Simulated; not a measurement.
## KTaO3: what the settings do to the optical spectrum

How far do the settings move the optical read-outs of KTaO3?

Method: DFT, PBE, plane-wave PAW, default files, scalar-relativistic, independent-particle optical response without local fields.

### 1. Starting point

Symmetry: Pm-3m, No. 221, cubic system. The conventional cell has a = 3.988 Å, b = 3.988 Å, c = 3.988 Å, α = 90.00°, β = 90.00°, γ = 90.00°. Nearest to Ta lie 6 O at 1.99 Å. Nearest to K lie 12 O at 2.82 Å. Nearest to O lie 2 Ta at 1.99 Å and 4 K at 2.82 Å. Farther neighbours and most contacts between anions are not listed.

As a file:

```cif
data_structure
_symmetry_space_group_name_H-M 'P 1'
_symmetry_Int_Tables_number 1
_cell_length_a 3.9883
_cell_length_b 3.9883
_cell_length_c 3.9883
_cell_angle_alpha 90.000
_cell_angle_beta 90.000
_cell_angle_gamma 90.000
_cell_volume 63.44
loop_
_atom_site_label
_atom_site_type_symbol
_atom_site_fract_x
_atom_site_fract_y
_atom_site_fract_z
_atom_site_occupancy
Ta1 Ta 0.00000 0.00000 0.00000 1
K2 K 0.50000 0.50000 0.50000 1
O3 O 0.00000 0.00000 0.50000 1
O4 O 0.00000 0.50000 0.00000 1
O5 O 0.50000 0.00000 0.00000 1
```

### 2. Spectrum

The spectrum is a sum over vertical transitions between filled and empty bands at the fixed density, so many empty bands are needed.

File input.yaml:

```yaml
crystal:
  lattice:
    - [3.9883, 0.0, 0.0]
    - [0.0, 3.9883, 0.0]
    - [0.0, 0.0, 3.9883]
  atoms:
    - { symbol: Ta, position: [0.0, 0.0, 0.0] }
    - { symbol: K, position: [0.5, 0.5, 0.5] }
    - { symbol: O, position: [0.0, 0.0, 0.5] }
    - { symbol: O, position: [0.0, 0.5, 0.0] }
    - { symbol: O, position: [0.5, 0.0, 0.0] }
kpoints:
  mp_grid: { grid: [6, 6, 6] }
scf:
  occupations: { method: fixed }
hamiltonian:
  xc: pbe
  pseudopotentials: { kind: paw }
output:
  optics:
    e_range: [0, 14]
    de: 0.05
    sigma: 0.1
    nscf_kmesh: { grid: [6, 6, 6] }
    bands: { spectra_wanted_up_to: 14 }
```

The run is started by

```bash
$ dft run input.yaml --threads 4 --pin off --max-ram 8192MiB --backend cpu --events-out ev --progress --plain --runs-dir out
```

Numbers of over 12 decimals in the logs are rounded to 6 here.

What it wrote:

```text
[...]
Crystal: 5 atoms, lattice volume = 63.440 Å³
Basis set: ecut = 420 eV, 1237 PW (Γ)
Bands: 25, of which v1, the nominal top of the filled ones, is band 20 counted from 1 (19 counted from 0)
[...]
Space group: Pm-3m (ITA 221), of the structure as read, at distance tolerance 4.0e-5 Å
k-points: 20 of 216
[...]
preconditioner: auto → Resta (q_TF=auto, 2.526 Å⁻¹)  ε∞=4.7  [insulator: Δε(μ)=2.213 eV  Ē_g=13.247 eV  n_scr=18 (ndim 8)  ℏωp=25.5 eV  f_vac=0.012  ε∞_Penn≈4.7]
[...]
SCF 1 converged in 8 iterations: F = -13178.201155 eV  dr2 = 4.49e-13
[...]
SCF converged after 8 iterations
Free energy (F): -13178.201155 eV
[...]
Fermi energy:    8.789519 eV
[...]
(head of the table of spectra)
# eps_inf(xx yy zz) = 5.460403 5.460403 5.460403
# eps_inf_bands = all
# eps_inf_summed_bands(xx yy zz) = 5.339181 5.339181 5.339181
# eps_inf_completed(xx yy zz) = 5.460403 5.460403 5.460403
# k_sum = mesh_cells
# eps2_relative_error = 0.0022
# eps_inf_relative_error = 0.0041
# f_sum_n_eff(xx yy zz) = 25.599278 25.599278 25.599278 of n_electrons = 40.000000
# f_sum_n_eff_momentum_only(xx yy zz) = 24.032810 24.032810 24.032810
# n_bands = 43
# n_bands_set_by = photon_energy
# valid_up_to_ev = 23.432568
# evaluated_top_ev = 93.900000
# all_electron_strengths = true
# band_completion = completed
# lanczos_steps = 9
# wanted_up_to_ev = 14.000000
# change_inside_cells = 0.0029 (estimated)
```

It took 8.2 s on 4 threads of Intel Xeon Platinum 8488C (Sapphire Rapids), shared host; peak memory 0.83 GiB.

This step gave:

| Property | Result |
| --- | --- |
| electronic dielectric constant ε∞, mean over x, y and z (by symmetry where fewer were run) | 5.460 |
| absorption onset, first axis (α over 10⁴ cm⁻¹, or the direct gap if that lies higher) | 2.832 eV |
| main peak of Im epsilon, first axis | 6.103 eV |
| centre of weight of the strongest loss peak in the window | 6.725 eV |
| photocurrent from vertical transitions in a film 500 nm thick on a perfect mirror (two passes), AM1.5G, no front reflection, all carriers collected | 2.773 mA/cm² |
| least direct gap on the mesh | 2.832 eV |
| bands summed | 43 |
| spectra valid up to | 23.43 eV |
| program's estimate of the k-sum error in Im epsilon | 0.22 % |
| electrons in the f-sum | 25.60 |

Table of Im ε, any direction by photon energy; read off at these points:

```
photon energy (eV)  Im ε, any direction
             2.500                    0
             2.750               0.0365
             3.000                 1.19
             3.250                 3.67
             3.500                 4.67
             3.750                 4.81
             4.000                 4.86
             4.250                 4.93
             4.500                 5.05
             4.750                 5.44
             5.000                 5.47
             5.250                 5.42
             5.500                 5.48
             5.750                 5.70
             6.000                 6.57
             6.100                 7.10
             6.250                 5.49
             6.500                 1.94
             6.750                0.581
             7.000                0.254
             7.250                0.212
             7.500                0.792
             7.750                 2.17
             8.000                 2.33
             8.250                 2.42
             8.500                 2.60
             8.750                 2.94
             9.000                 3.70
             9.250                 5.39
             9.350                 5.89
             9.500                 5.50
             9.750                 5.27
            10.000                 5.13
            10.250                 4.26
            10.500                 3.51
            10.750                 2.70
            11.000                 2.59
            11.250                 2.36
            11.500                 2.18
            11.750                 2.06
            12.000                 2.15
            12.250                 2.43
            12.500                 2.05
            12.750                 2.04
            13.000                 2.18
            13.250                 2.54
            13.300                 2.57
            13.500                 2.21
            13.750                 2.10
            14.000                 1.82
```

### 3. Scissors of 0.4 eV

A scissors shift moves all empty bands up rigidly, as a cheap stand-in for the quasiparticle correction.

Changes to input.yaml since step 2:

```diff
@@ -23,2 +23,3 @@
     sigma: 0.1
+    scissors: 0.4
     nscf_kmesh: { grid: [6, 6, 6] }
```

What it wrote:

```text
[...]
Crystal: 5 atoms, lattice volume = 63.440 Å³
Basis set: ecut = 420 eV, 1237 PW (Γ)
Bands: 25, of which v1, the nominal top of the filled ones, is band 20 counted from 1 (19 counted from 0)
[...]
k-points: 20 of 216
[...]
SCF 1 converged in 8 iterations: F = -13178.201155 eV  dr2 = 4.49e-13
[...]
SCF converged after 8 iterations
Free energy (F): -13178.201155 eV
[...]
Fermi energy:    8.789519 eV
[...]
(head of the table of spectra)
# eps_inf(xx yy zz) = 5.199633 5.199633 5.199633
# eps_inf_bands = all
# eps_inf_summed_bands(xx yy zz) = 5.071795 5.071795 5.071795
# eps_inf_completed(xx yy zz) = 5.199633 5.199633 5.199633
# k_sum = mesh_cells
# eps2_relative_error = 0.0022
# eps_inf_relative_error = 0.0041
# f_sum_n_eff(xx yy zz) = 25.307323 25.307323 25.307323 of n_electrons = 40.000000
# f_sum_n_eff_momentum_only(xx yy zz) = 23.799306 23.799306 23.799306
# n_bands = 42
# n_bands_set_by = photon_energy
# valid_up_to_ev = 23.328579
# evaluated_top_ev = 93.250000
# all_electron_strengths = true
# band_completion = completed
# lanczos_steps = 9
# wanted_up_to_ev = 14.000000
# change_inside_cells = 0.0029 (estimated)
```

It took 6.7 s on 4 threads; peak memory 0.83 GiB; 23 s of CPU time.

This step gave:

```
electronic dielectric constant ε∞, mean over x, y and z (by symmetry where fewer were run)                                                          : 5.200
absorption onset, first axis (α over 10⁴ cm⁻¹, or the direct gap if that lies higher)                                                               : 3.232 eV
main peak of Im epsilon, first axis                                                                                                                 : 6.503 eV
centre of weight of the strongest loss peak in the window                                                                                           : 7.134 eV
photocurrent from vertical transitions in a film 500 nm thick on a perfect mirror (two passes), AM1.5G, no front reflection, all carriers collected : 0.9550 mA/cm²
least direct gap on the mesh                                                                                                                        : 3.232 eV
bands summed                                                                                                                                        : 42
spectra valid up to                                                                                                                                 : 23.33 eV
electrons in the f-sum                                                                                                                              : 25.31
```

The runs together. The Im ε by photon energy; read off at these points:

```
photon energy (eV)  base run  scissors of 0.4 eV
              2.50         0                   0
              3.00      1.19              9.8e-5
              3.50      4.67                2.05
              4.00      4.86                4.74
              4.50      5.05                4.88
              5.00      5.47                5.18
              5.50      5.48                5.44
              6.00      6.57                5.53
              6.10      7.10                5.63
              6.50      1.94                7.10
              7.00     0.254                1.16
              7.50     0.792               0.207
              8.00      2.33                1.35
              8.50      2.60                2.36
              9.00      3.70                2.72
              9.35      5.89                3.49
              9.50      5.50                4.24
              9.75      5.27                5.89
             10.00      5.13                5.31
             10.50      3.51                4.76
             11.00      2.59                2.97
             11.50      2.18                2.67
             12.00      2.15                2.06
             12.50      2.05                2.30
             13.00      2.18                1.98
             13.30      2.57                2.13
             13.50      2.21                2.33
             14.00      1.82                2.03
```

ε∞ goes from 5.46 to 5.20, the least direct gap goes from 2.83 to 3.23 eV, the onset goes from 2.83 to 3.23 eV and the main peak goes from 6.10 to 6.50 eV, at about the same cost.

### 4. Scissors of 0.8 eV

Changes to input.yaml since step 3:

```diff
@@ -23,3 +23,3 @@
     sigma: 0.1
-    scissors: 0.4
+    scissors: 0.8
     nscf_kmesh: { grid: [6, 6, 6] }
```

What it wrote:

```text
[...]
Crystal: 5 atoms, lattice volume = 63.440 Å³
Basis set: ecut = 420 eV, 1237 PW (Γ)
Bands: 25, of which v1, the nominal top of the filled ones, is band 20 counted from 1 (19 counted from 0)
[...]
k-points: 20 of 216
[...]
SCF 1 converged in 8 iterations: F = -13178.201155 eV  dr2 = 4.49e-13
[...]
SCF converged after 8 iterations
Free energy (F): -13178.201155 eV
[...]
Fermi energy:    8.789519 eV
[...]
(head of the table of spectra)
# eps_inf(xx yy zz) = 4.974105 4.974105 4.974105
# eps_inf_bands = all
# eps_inf_summed_bands(xx yy zz) = 4.839575 4.839575 4.839575
# eps_inf_completed(xx yy zz) = 4.974105 4.974105 4.974105
# k_sum = mesh_cells
# eps2_relative_error = 0.0022
# eps_inf_relative_error = 0.0041
# f_sum_n_eff(xx yy zz) = 25.016375 25.016375 25.016375 of n_electrons = 40.000000
# f_sum_n_eff_momentum_only(xx yy zz) = 23.559011 23.559011 23.559011
# n_bands = 41
# n_bands_set_by = photon_energy
# valid_up_to_ev = 19.691326
# evaluated_top_ev = 92.550000
# all_electron_strengths = true
# band_completion = completed
# lanczos_steps = 10
# wanted_up_to_ev = 14.000000
# change_inside_cells = 0.0031 (estimated)
```

The job ended after 6.6 s (4 threads; peak memory 0.83 GiB; 24 s of CPU time).

Read-outs, printed or worked out from the files:

- electronic dielectric constant ε∞, mean over x, y and z (by symmetry where fewer were run): 4.974
- absorption onset, first axis (α over 10⁴ cm⁻¹, or the direct gap if that lies higher): 3.632 eV
- main peak of Im epsilon, first axis: 6.903 eV
- centre of weight of the strongest loss peak in the window: 7.543 eV
- photocurrent from vertical transitions in a film 500 nm thick on a perfect mirror (two passes), AM1.5G, no front reflection, all carriers collected: 0.2440 mA/cm²
- least direct gap on the mesh: 3.632 eV
- bands summed: 41
- spectra valid up to: 19.69 eV
- electrons in the f-sum: 25.02

The runs together. The Im ε by photon energy; read off at these points:

```
photon energy (eV)  base run  scissors of 0.8 eV
              2.50         0                   0
              3.00      1.19                   0
              3.50      4.67             0.00772
              4.00      4.86                3.16
              4.50      5.05                4.79
              5.00      5.47                4.91
              5.50      5.48                5.38
              6.00      6.57                5.43
              6.10      7.10                5.43
              6.50      1.94                5.63
              6.90     0.330                7.10
              7.00     0.254                6.38
              7.50     0.792               0.724
              8.00      2.33               0.193
              8.50      2.60                1.98
              9.00      3.70                2.40
              9.35      5.89                2.66
              9.50      5.50                2.86
             10.00      5.13                4.98
             10.15      4.55                5.89
             10.50      3.51                5.27
             11.00      2.59                4.38
             11.50      2.18                2.77
             12.00      2.15                2.47
             12.50      2.05                2.03
             13.00      2.18                2.43
             13.30      2.57                2.05
             13.50      2.21                2.00
             14.00      1.82                2.48
```

ε∞ goes from 5.46 to 4.97, the least direct gap goes from 2.83 to 3.63 eV, the onset goes from 2.83 to 3.63 eV and the main peak goes from 6.10 to 6.90 eV, at about the same cost.

### 5. Scissors of 1.2 eV

Changes to input.yaml since step 4:

```diff
@@ -23,3 +23,3 @@
     sigma: 0.1
-    scissors: 0.8
+    scissors: 1.2
     nscf_kmesh: { grid: [6, 6, 6] }
```

What it wrote:

```text
[...]
Crystal: 5 atoms, lattice volume = 63.440 Å³
Basis set: ecut = 420 eV, 1237 PW (Γ)
Bands: 25, of which v1, the nominal top of the filled ones, is band 20 counted from 1 (19 counted from 0)
[...]
k-points: 20 of 216
[...]
SCF 1 converged in 8 iterations: F = -13178.201155 eV  dr2 = 4.49e-13
[...]
SCF converged after 8 iterations
Free energy (F): -13178.201155 eV
[...]
Fermi energy:    8.789519 eV
[...]
(head of the table of spectra)
# eps_inf(xx yy zz) = 4.776610 4.776610 4.776610
# eps_inf_bands = all
# eps_inf_summed_bands(xx yy zz) = 4.643521 4.643521 4.643521
# eps_inf_completed(xx yy zz) = 4.776610 4.776610 4.776610
# k_sum = mesh_cells
# eps2_relative_error = 0.0022
# eps_inf_relative_error = 0.0041
# f_sum_n_eff(xx yy zz) = 25.016375 25.016375 25.016375 of n_electrons = 40.000000
# f_sum_n_eff_momentum_only(xx yy zz) = 23.559011 23.559011 23.559011
# n_bands = 41
# n_bands_set_by = photon_energy
# valid_up_to_ev = 20.091326
# evaluated_top_ev = 92.950000
# all_electron_strengths = true
# band_completion = completed
# lanczos_steps = 10
# wanted_up_to_ev = 14.000000
# change_inside_cells = 0.0031 (estimated)
```

Wall time 7.2 s (4 threads); peak memory 0.83 GiB; 25 s of CPU time.

Numbers from this step:

```
electronic dielectric constant ε∞, mean over x, y and z (by symmetry where fewer were run) : 4.777
absorption onset, first axis (α over 10⁴ cm⁻¹, or the direct gap if that lies higher)      : 4.032 eV
main peak of Im epsilon, first axis                                                        : 7.303 eV
centre of weight of the strongest loss peak in the window                                  : 7.949 eV
least direct gap on the mesh                                                               : 4.032 eV
spectra valid up to                                                                        : 20.09 eV
```

The runs together. Table of Im ε by photon energy; read off at these points:

```
photon energy (eV)  base run  scissors of 1.2 eV
             2.500         0                   0
             2.750    0.0365                   0
             3.000      1.19                   0
             3.250      3.67                   0
             3.500      4.67                   0
             3.750      4.81                   0
             4.000      4.86               0.119
             4.250      4.93                1.59
             4.500      5.05                4.06
             4.750      5.44                4.71
             5.000      5.47                4.83
             5.250      5.42                4.87
             5.500      5.48                4.95
             5.750      5.70                5.10
             6.000      6.57                5.47
             6.100      7.10                5.49
             6.250      5.49                5.46
             6.500      1.94                5.43
             6.750     0.581                5.50
             7.000     0.254                5.78
             7.250     0.212                6.91
             7.300     0.252                7.10
             7.500     0.792                4.50
             7.750      2.17                1.51
             8.000      2.33               0.471
             8.250      2.42               0.228
             8.500      2.60               0.252
             8.750      2.94                1.05
             9.000      3.70                2.26
             9.250      5.39                2.34
             9.350      5.89                2.37
             9.500      5.50                2.45
             9.750      5.27                2.66
            10.000      5.13                3.04
            10.250      4.26                3.95
            10.500      3.51                5.73
            10.550      3.19                5.89
            10.750      2.70                5.38
            11.000      2.59                5.28
            11.250      2.36                4.96
            11.500      2.18                4.22
            11.750      2.06                3.19
            12.000      2.15                2.63
            12.250      2.43                2.67
            12.500      2.05                2.29
            12.750      2.04                2.12
            13.000      2.18                2.11
            13.250      2.54                2.22
            13.300      2.57                2.30
            13.500      2.21                2.36
            13.750      2.10                2.00
            14.000      1.82                2.08
```

ε∞ goes from 5.46 to 4.78, the least direct gap goes from 2.83 to 4.03 eV, the onset goes from 2.83 to 4.03 eV and the main peak goes from 6.10 to 7.30 eV, at about the same cost.

(Continued in part 2 of 2.)

[Logs are printed without paths, hosts, clocks, repeated set-up lines and the standing remarks that a program may print on its own settings, such as how far it seeks lower states.]

[Hosts, paths, dates, database ids (printed as entryN), source tags and the programs' standing remarks are cut or masked in the printed files.]
